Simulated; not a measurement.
Entries from a set of simulations; values are calculated unless marked as measured.

```
Heat carried by phonons in Al2O3 (Corundum, R-3c)
1.0
     2.37889    1.37345    4.33076
    -2.37889    1.37345    4.33076
     0.00000   -2.74690    4.33076
Al O
4 6
Direct
  0.35184 0.35184 0.35184
  0.14816 0.14816 0.14816
  0.64816 0.64816 0.64816
  0.85184 0.85184 0.85184
  0.55633 0.94367 0.25000
  0.25000 0.55633 0.94367
  0.94367 0.25000 0.55633
  0.44367 0.05633 0.75000
  0.75000 0.44367 0.05633
  0.05633 0.75000 0.44367
# method: DFT r2SCAN, scalar-relativistic, plane waves, PAW; PAW set soft_1
# program: unnamed code
# settings of one run: cutoff 500 eV, 6×6×6 k-mesh, fixed occupations, search for lower states off, third order supercell 2×2×2, pair cutoff 2.827 Å, distances inside cutoff 6, atoms in the supercell 80, q-mesh of the transport sums 13×13×13, isotopes natural, dipole term asked on, 2×2×2 supercell, PAW set soft 1
# cost: 5 runs, 23 min in all on 1 × NVIDIA GB200 with 18 threads of Arm Neoverse V2, shared host (the runs of this entry)
# notes: The program’s warnings: phonon interpolation lacks quadrupole term and rigid motions undeclared. A measured thermal conductivity near room temperature is 30 W/m/K (arXiv:1611.05714); the calculated 40.2 W/m/K differs by +34 %. Four-phonon, defect and boundary scattering, which are left out, would lower the calculated value; thermal expansion is left out too. The conductivities include the coherence part between close branches; the shares for grains, isotopes, branches and paths are of the relaxation-time populations alone. Cubic couplings among atoms farther apart than the pair cutoff are dropped, and neither the cutoff nor the q-mesh was shown to be converged here.
# highest frequency: 907 cm⁻¹
# Debye temperature from the second moment: 986 K
# κ at 300 K (relaxation time): 40.22 W/m/K
# mean free path at half of κ: 51.7 nm
# share of κ above the three lowest branches: 0.269
```

```
SiC (Moissanite 3C, F-43m): lattice thermal conductivity
1.0
     0.00000    2.16453    2.16453
     2.16453    0.00000    2.16453
     2.16453    2.16453    0.00000
Si C
1 1
Direct
  0.00000 0.00000 0.00000
  0.25000 0.25000 0.25000
# method: DFT LDA, scalar-relativistic, plane waves, PAW; PAW set soft_1
# program: unnamed code
# settings of one run: cutoff 420 eV, 12×12×12 k-mesh, fixed occupations, search for lower states off, third order supercell 3×3×3, pair cutoff 3.211 Å, distances inside cutoff 2, atoms in the supercell 54, q-mesh of the transport sums 25×25×25, isotopes natural, dipole term asked on, 6×6×6 q-mesh, PAW set soft 1
# cost: 5 runs, 4.3 min in all on 1 × NVIDIA GB200 with 18 threads of Arm Neoverse V2, shared host (the runs of this entry)
# notes: The program’s warnings: phonon interpolation lacks quadrupole term, rigid motions undeclared and third order batch solves more supercells. The first rung (54 atoms, cutoff 2.02 Å) gave 900 W/(m K) by relaxation time for 0.23 times the cost of the last; short cutoffs miss scattering channels and can err either way, and the meshes changed too. A measured thermal conductivity near room temperature is 360 W/m/K (arXiv:1611.05714); the calculated 520 W/m/K differs by +44 %. Four-phonon, defect and boundary scattering, which are left out, would lower the calculated value; thermal expansion is left out too. [rest of the remark cut]
# highest frequency: 973.5 cm⁻¹
# Debye temperature from the second moment: 1190 K
# κ at 300 K (relaxation time): 519.9 W/m/K
# mean free path at half of κ: 837 nm
# share of κ above the three lowest branches: 0.001
```

```
CdS (Greenockite, P6_3mc): lattice thermal conductivity
1.0
     4.16463    0.00000    0.00000
    -2.08232    3.60668    0.00000
     0.00000    0.00000    6.76784
Cd S
2 2
Direct
  0.33333 0.66667 0.99904
  0.66667 0.33333 0.49904
  0.33333 0.66667 0.37596
  0.66667 0.33333 0.87596
# method: DFT r2SCAN, scalar-relativistic, plane waves, PAW; PAW set soft_1
# program: unnamed code
# settings of one run: cutoff 500 eV, 9×9×4 k-mesh, fixed occupations, search for lower states off, third order supercell 3×3×2, pair cutoff 4.367 Å, distances inside cutoff 2, atoms in the supercell 72, q-mesh of the transport sums 13×13×7, isotopes natural, dipole term asked on, 3×3×2 supercell, PAW set soft 1
# notes: The database entry behind the starting cell differs from later determinations by our own check (about 0.35 % long). The program’s warnings: phonon interpolation lacks quadrupole term and rigid motions undeclared. A measured thermal conductivity near room temperature is 16 W/m/K (arXiv:1611.05714); the calculated 16.4 W/m/K differs by +2 %. Part of this agreement may be a cancellation, since four-phonon scattering and the shift of frequencies with temperature are both left out. The conductivities include the coherence part between close branches; the shares for grains, isotopes, branches and paths are of the relaxation-time populations alone. [rest of the remark cut]
# highest frequency: 295.9 cm⁻¹
# Debye temperature from the second moment: 370 K
# κ at 300 K (relaxation time): 14.65 W/m/K
# κ at 300 K (full solution): 16.38 W/m/K
# mean free path at half of κ: 85 nm
# share of κ above the three lowest branches: 0.263
```

[Logs are printed without paths, hosts, clocks, repeated set-up lines and the standing remarks that a program may print on its own settings, such as how far it seeks lower states.]

[Hosts, paths, dates, database ids (printed as entryN), source tags and the programs' standing remarks are cut or masked in the printed files.]

[A step with changed settings may run another functional than the one named; its input shows which.]
